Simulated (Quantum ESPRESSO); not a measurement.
## Collinear magnetic orders of Li2CuO2 with Quantum ESPRESSO

A self-consistent run ends on one state, which hangs on the start. Several orders of Li2CuO2 are started in Quantum ESPRESSO and their energies compared.

Calculated with Quantum ESPRESSO 7.5; LDA with U = 6 eV on Cu d (ortho-atomic projectors); plane waves with GBRV 1.5 LDA potentials, no spin-orbit coupling.

**Measured values to reproduce.**

For Li2CuO2, orthorhombic Immm (earlier literature powder), “Refined Spin Wave Model and Multi-magnon Bound States in Li2CuO2” (2023, arxiv:2303.15639) quotes earlier work: moment (ordered moment per Cu2+) 0.96 ± 0.04 μB [Literature value from an earlier neutron study, cited in passing].

### 1. The starting structure

Symmetry: Immm, No. 71, orthorhombic system. Conventional cell: a = 2.860 Å, b = 3.654 Å, c = 9.377 Å, α = 90.00°, β = 90.00°, γ = 90.00°. Nearest to Li lie 4 O at 1.94 to 1.97 Å. Cu has 4 O at 1.96 Å nearest. Nearest to O lie 4 Li at 1.94 to 1.97 Å and 2 Cu at 1.96 Å. Farther neighbours and most contacts between anions are not listed.

The cell comes from the Crystallography Open Database.

### 2. Start 1: ferro +

The signs are those of the starting moments on the seeded atoms, the atoms that are given a moment.

File pw.in:

```
&CONTROL
  calculation = 'scf'
  prefix = 'pwscf'
  outdir = './tmp'
  pseudo_dir = './pseudo'
  disk_io = 'nowf'
/
&SYSTEM
  ibrav = 0
  celldm(1) = 8
  nat = 5
  ntyp = 3
  ecutwfc = 40
  ecutrho = 280
  nbnd = 28
  occupations = 'smearing'
  smearing = 'fd'
  degauss = 0.00367493
  nspin = 2
  starting_magnetization(1) = 0
  starting_magnetization(2) = 0.0526
  starting_magnetization(3) = 0
/
&ELECTRONS
  conv_thr = 1d-08
  electron_maxstep = 150
  mixing_beta = 0.3
/
ATOMIC_SPECIES
Li      6.9400 li_lda_v1.4.uspp.F.UPF
Cu     63.5460 cu_lda_v1.2.uspp.F.UPF
O      15.9990 o_lda_v1.2.uspp.F.UPF
CELL_PARAMETERS alat
  -0.3378145285111    0.4316217144163    1.1075448600666
   0.3378145285111   -0.4316217144163    1.1075448600666
   0.3378145285111    0.4316217144163   -1.1075448600666
ATOMIC_POSITIONS crystal
Li      0.7869000000    0.2869000000    0.5000000000
Li      0.2131000000    0.7131000000    0.5000000000
Cu      0.5000000000    0.0000000000    0.5000000000
O       0.3577000000    0.3577000000    0.0000000000
O       0.6423000000    0.6423000000    0.0000000000
K_POINTS automatic
8 8 8 0 0 0
HUBBARD {ortho-atomic}
U Cu-3d 6.0000
```

Run with:

```sh
OMP_NUM_THREADS=1 mpirun -n 4 pw.x -nk 4 -in pw.in > pw.out
```

Log:

```text
Program PWSCF v.7.5 starts

     Message from routine setup:
     using ibrav=0 with symmetry is DISCOURAGED, use correct ibrav instead

     K-points division:     npool     =       4
     Subspace diagonalization in iterative solution of the eigenvalue problem:

     G-vector sticks info
     --------------------
     sticks:   dense  smooth     PW     G-vecs:    dense   smooth      PW
     Sum        1741     983    377                26175    11265    2693

     Using Slab Decomposition

     bravais-lattice index     =            0
     lattice parameter (alat)  =       8.0000  a.u.
     unit-cell volume          =     330.7295 (a.u.)^3
     number of atoms/cell      =            5
     number of atomic types    =            3
     number of electrons       =        37.00
     number of Kohn-Sham states=           28
     kinetic-energy cutoff     =      40.0000  Ry
     charge density cutoff     =     280.0000  Ry
     scf convergence threshold =      1.0E-08
     mixing beta               =       0.3000
     number of iterations used =            8  plain     mixing
     Exchange-correlation= SLA  PZ   NOGX NOGC
                           (   1   1   0   0   0   0   0)
     Hubbard projectors: ortho-atomic
     Hubbard parameters of DFT+U (Dudarev formulation) in eV:
     U(Cu-3d) =  6.0000

     Internal variables: lda_plus_u =T, lda_plus_u_kind = 0

     Internal variables: orbital_resolved =F, hub_pot_fix =F, apply_U = F

     celldm(1)=   8.000000  celldm(2)=   0.000000  celldm(3)=   0.000000
     celldm(4)=   0.000000  celldm(5)=   0.000000  celldm(6)=   0.000000

     crystal axes: (cart. coord. in units of alat)
               a(1) = (  -0.337815   0.431622   1.107545 )
               a(2) = (   0.337815  -0.431622   1.107545 )
               a(3) = (   0.337815   0.431622  -1.107545 )

     reciprocal axes: (cart. coord. in units 2 pi/alat)
               b(1) = ( -0.000000  1.158422  0.451449 )
               b(2) = (  1.480102 -0.000000  0.451449 )
               b(3) = (  1.480102  1.158422  0.000000 )

     PseudoPot. # 1 for Li read from file:
     li_lda_v1.4.uspp.F.UPF
     Pseudo is Ultrasoft, Zval =  3.0
     Generated by new atomic code, or converted to UPF format
     Using radial grid of  751 points,  5 beta functions with:
                l(1) =   0
                l(2) =   0
                l(3) =   0
                l(4) =   1
                l(5) =   1
     Q(r) pseudized with 10 coefficients,  rinner =    1.150   1.150   1.150

     PseudoPot. # 2 for Cu read from file:
     cu_lda_v1.2.uspp.F.UPF
     Pseudo is Ultrasoft + core correction, Zval = 19.0
     Generated by new atomic code, or converted to UPF format
     Using radial grid of  867 points,  6 beta functions with:
                l(1) =   0
                l(2) =   0
                l(3) =   1
                l(4) =   1
                l(5) =   2
                l(6) =   2
     Q(r) pseudized with  8 coefficients,  rinner =    1.150   1.150   1.150
                                                       1.150   1.150

     PseudoPot. # 3 for O  read from file:
     o_lda_v1.2.uspp.F.UPF
     Pseudo is Ultrasoft + core correction, Zval =  6.0
     Generated by new atomic code, or converted to UPF format
     Using radial grid of  737 points,  5 beta functions with:
                l(1) =   0
                l(2) =   0
                l(3) =   1
                l(4) =   1
                l(5) =   2
     Q(r) pseudized with  8 coefficients,  rinner =    0.900   0.900   0.900
                                                       0.900   0.900

     atomic species   valence    mass     pseudopotential
     Li                3.00     6.94000     Li( 1.00)
     Cu               19.00    63.54600     Cu( 1.00)
     O                 6.00    15.99900     O ( 1.00)

     Starting magnetic structure
     atomic species   magnetization
     Li              0.000
     Cu              0.053
     O               0.000

      8 Sym. Ops., with inversion, found

   Cartesian axes

     site n.     atom                  positions (alat units)
         1        Li     tau(   1) = (  -0.0000000   0.4316217   0.6355092  )
         2        Li     tau(   2) = (   0.3378145   0.0000000   0.4720356  )
         3        Cu     tau(   3) = (   0.0000000   0.4316217   0.0000000  )
         4        O      tau(   4) = (   0.0000000  -0.0000000   0.7923376  )
         5        O      tau(   5) = (  -0.0000000  -0.0000000   1.4227521  )

     number of k points=    95  Fermi-Dirac smearing, width (Ry)=  0.0037
                       cart. coord. in units 2pi/alat
        k(    1) = (   0.0000000   0.0000000   0.0000000), wk =   0.0019531
        k(    2) = (   0.1850128   0.1448027   0.0000000), wk =   0.0078125
        k(    3) = (   0.3700255   0.2896054   0.0000000), wk =   0.0078125
        k(    4) = (   0.5550383   0.4344082   0.0000000), wk =   0.0078125
        k(    5) = (  -0.7400511  -0.5792109   0.0000000), wk =   0.0039062
        [... 90 further k-points ...]

     Dense  grid:    26175 G-vectors     FFT dimensions: (  54,  54,  54)

     Smooth grid:    11265 G-vectors     FFT dimensions: (  40,  40,  40)

     Check: negative core charge=   -0.000003
     Generating pointlists ...
     new r_m :   0.1894 (alat units)  1.5155 (a.u.) for type    1
     new r_m :   0.1906 (alat units)  1.5247 (a.u.) for type    2
     new r_m :   0.1894 (alat units)  1.5155 (a.u.) for type    3

     Initial potential from superposition of free atoms

     starting charge      35.0985, renormalised to      37.0000

     STARTING HUBBARD OCCUPATIONS:

     =================== HUBBARD OCCUPATIONS ===================
     ------------------------ ATOM    3 ------------------------
     Tr[ns(  3)] (up, down, total) =   5.00000  3.00000  8.00000
     Atomic magnetic moment for atom   3 =   2.00000
     [... lines left out ...]
     Number of occupied Hubbard levels =    8.0000

     Atomic wfc used for Hubbard projectors are orthogonalized

     Starting wfcs are   31 randomized atomic wfcs

     Self-consistent Calculation

     iteration #  1     ecut=    40.00 Ry     beta= 0.30
     Davidson diagonalization with overlap
     ethr =  1.00E-02,  avg # of iterations =  3.9

     =================== HUBBARD OCCUPATIONS ===================
     ------------------------ ATOM    3 ------------------------
     Tr[ns(  3)] (up, down, total) =   4.38185  1.24153  5.62338
     Atomic magnetic moment for atom   3 =   3.14031
     [... lines left out ...]
     Number of occupied Hubbard levels =    5.6234

     total energy              =    -490.15744387 Ry
     estimated scf accuracy    <      17.59377327 Ry

     total magnetization       =     3.06 Bohr mag/cell
     absolute magnetization    =     3.37 Bohr mag/cell

     iteration #  2     ecut=    40.00 Ry     beta= 0.30
     Davidson diagonalization with overlap
     ethr =  1.00E-02,  avg # of iterations =  3.0

     total energy              =    -496.33516473 Ry
     estimated scf accuracy    <       8.87391053 Ry

     total magnetization       =     0.13 Bohr mag/cell
     absolute magnetization    =     0.15 Bohr mag/cell

     iteration #  3     ecut=    40.00 Ry     beta= 0.30
     Davidson diagonalization with overlap
     ethr =  1.00E-02,  avg # of iterations =  2.0

     total energy              =    -496.64510324 Ry
     estimated scf accuracy    <       1.96606130 Ry

     total magnetization       =     0.73 Bohr mag/cell
     absolute magnetization    =     0.78 Bohr mag/cell

     [... further iterations left out ...]

     iteration # 13     ecut=    40.00 Ry     beta= 0.30
     Davidson diagonalization with overlap
     ethr =  1.22E-08,  avg # of iterations =  1.2

     total energy              =    -496.84591193 Ry
     estimated scf accuracy    <       0.00000268 Ry

     total magnetization       =     1.00 Bohr mag/cell
     absolute magnetization    =     1.09 Bohr mag/cell

     iteration # 14     ecut=    40.00 Ry     beta= 0.30
     Davidson diagonalization with overlap
     ethr =  7.25E-09,  avg # of iterations =  1.0

     total energy              =    -496.84591183 Ry
     estimated scf accuracy    <       0.00000105 Ry

     total magnetization       =     1.00 Bohr mag/cell
     absolute magnetization    =     1.09 Bohr mag/cell

     iteration # 15     ecut=    40.00 Ry     beta= 0.30
     Davidson diagonalization with overlap
     ethr =  2.84E-09,  avg # of iterations =  1.0

     total energy              =    -496.84591183 Ry
     estimated scf accuracy    <       0.00000019 Ry

     total magnetization       =     1.00 Bohr mag/cell
     absolute magnetization    =     1.09 Bohr mag/cell

     iteration # 16     ecut=    40.00 Ry     beta= 0.30
     Davidson diagonalization with overlap
     ethr =  5.07E-10,  avg # of iterations =  2.1

     Magnetic moment per site  (integrated on atomic sphere of radius R)
     atom   1 (R=0.189)  charge=  2.1767  magn=  0.0045
     atom   2 (R=0.189)  charge=  2.1767  magn=  0.0045
     atom   3 (R=0.191)  charge= 16.4498  magn=  0.6413
     atom   4 (R=0.189)  charge=  5.3336  magn=  0.1649
     atom   5 (R=0.189)  charge=  5.3336  magn=  0.1649

     End of self-consistent calculation

     =================== HUBBARD OCCUPATIONS ===================
     ------------------------ ATOM    3 ------------------------
     Tr[ns(  3)] (up, down, total) =   4.92126  4.30183  9.22309
     Atomic magnetic moment for atom   3 =   0.61944
     [... lines left out ...]
     Number of occupied Hubbard levels =    9.2231

     Number of k-points >= 100: set verbosity='high' to print the bands.

     the Fermi energy is     6.6417 ev

!    total energy              =    -496.84591187 Ry
     estimated scf accuracy    <          2.1E-09 Ry
     smearing contrib. (-TS)   =      -0.00000006 Ry
     internal energy E=F+TS    =    -496.84591181 Ry

     The total energy is F=E-TS. E is the sum of the following terms:
     one-electron contribution =    -427.42602409 Ry
     hartree contribution      =     226.17669133 Ry
     xc contribution           =     -59.24438933 Ry
     ewald contribution        =    -236.44066904 Ry
     Hubbard energy            =       0.08847931 Ry

     total magnetization       =     1.00 Bohr mag/cell
     absolute magnetization    =     1.09 Bohr mag/cell

     convergence has been achieved in  16 iterations

=------------------------------------------------------------------------------=
   JOB DONE.
=------------------------------------------------------------------------------=
```

Wall time 2.4 min (4 MPI ranks of Arm Neoverse N1, shared host); peak memory 0.5 GiB; 9.7 min of CPU time.

Spin moment in the atom's sphere by atom:

```
atom  spin moment in the atom's sphere (μB)
 Li1                                  0.004
 Li2                                  0.004
 Cu3                                  0.641
  O4                                  0.165
  O5                                  0.165
```

Read from the output:

| Property | Result |
| --- | --- |
| smearing term TS | 7.90e-7 eV |
| magnetization | 1 μB |
| absolute magnetization | 1.091 μB |
| final state | ferromagnetic |

Spin density in the ac plane of the conventional cell at fractional y = 0.000, with atoms of Li and Cu and O within 0.2 Å of it.

Ten even steps from '0' (0.0 e/Å³) to '9' (3.2 e/Å³), each cell a mean:
```
00000000000000
00000000000000
00000000000000
00000000000000
00000000000000
00000000000000
00000000000000
00000000000000
11000000000001
00000000000000
00000121210000
00000399720000
00000365620000
00000000000000
11000000000001
11000000000001
00000000000000
00000000000000
00000000000000
00000000000000
00000000000000
00000000000000
00000000000000
00000000000000
```
Columns run along a (2.9 Å), rows up along c (9.4 Å), edges of the conventional cell, whose origin can differ from the input's. Atoms in or near the plane, at fractional coordinates: Li at (0.50, 0.79), Li at (0.50, 0.21), Cu at (0.50, 0.50), O at (0.00, 0.36), O at (0.00, 0.64).

Valence density in the ac plane of the conventional cell at fractional y = 0.000, with atoms of Li and Cu and O within 0.2 Å of it. It is the smooth field of the valence electrons, not physical close to the nuclei.

Values in e/Å³, 24 rows by 14 columns, each cell a mean:
```
 0  0  0  0  0  0  0  0  0  0  0  0  0  0
 0  0  0  0  0  0  0  0  0  0  0  0  0  0
 0  0  0  0  0  0  0  0  0  0  0  0  0  0
 0  0  0  0  0  0  1  1  0  0  0  0  0  0
 0  0  0  0  0  2  7 11  6  1  0  0  0  0
 0  0  0  0  0  1  5  9  4  1  0  0  0  0
 1  1  1  0  0  0  0  0  0  0  0  0  1  1
 5  4  2  1  0  0  0  0  0  0  1  1  3  4
 7  6  4  2  1  0  0  0  0  0  1  2  4  6
 4  3  2  1  1  1  1  1  1  1  1  1  2  3
 1  1  1  1  1  3  8 11  7  3  1  1  1  1
 0  0  0  1  4 16 43 61 37 13  3  1  0  0
 0  0  0  1  3 10 26 37 22  8  2  1  0  0
 2  1  1  1  1  1  2  3  2  1  1  1  1  1
 6  5  3  1  1  0  0  0  0  0  1  2  3  5
 7  6  4  2  1  0  0  0  0  0  1  2  4  6
 3  3  2  1  0  0  0  0  0  0  0  1  2  3
 1  1  0  0  0  0  1  2  1  0  0  0  0  1
 0  0  0  0  0  2  9 14  7  2  0  0  0  0
 0  0  0  0  0  1  3  5  3  1  0  0  0  0
 0  0  0  0  0  0  0  0  0  0  0  0  0  0
 0  0  0  0  0  0  0  0  0  0  0  0  0  0
 0  0  0  0  0  0  0  0  0  0  0  0  0  0
 0  0  0  0  0  0  0  0  0  0  0  0  0  0
```
Columns run along a (2.9 Å), rows up along c (9.4 Å), edges of the conventional cell, whose origin can differ from the input's. Atoms in or near the plane, at fractional coordinates: Li at (0.50, 0.79), Li at (0.50, 0.21), Cu at (0.50, 0.50), O at (0.00, 0.36), O at (0.00, 0.64).

(Part 1 of 2 ends here.)

[Logs and program files are shortened in this print: banners, set-up blocks, solver, clock and traceback lines can be left out without a mark of their own.]

[Logs are printed without paths, hosts, clocks, repeated set-up lines and the standing remarks that a program may print on its own settings, such as how far it seeks lower states.]

[Hosts, paths, dates, database ids (printed as entryN), source tags and the programs' standing remarks are cut or masked in the printed files.]

[Where a cell is said to come from a database of computed structures, the database is the Materials Project.]
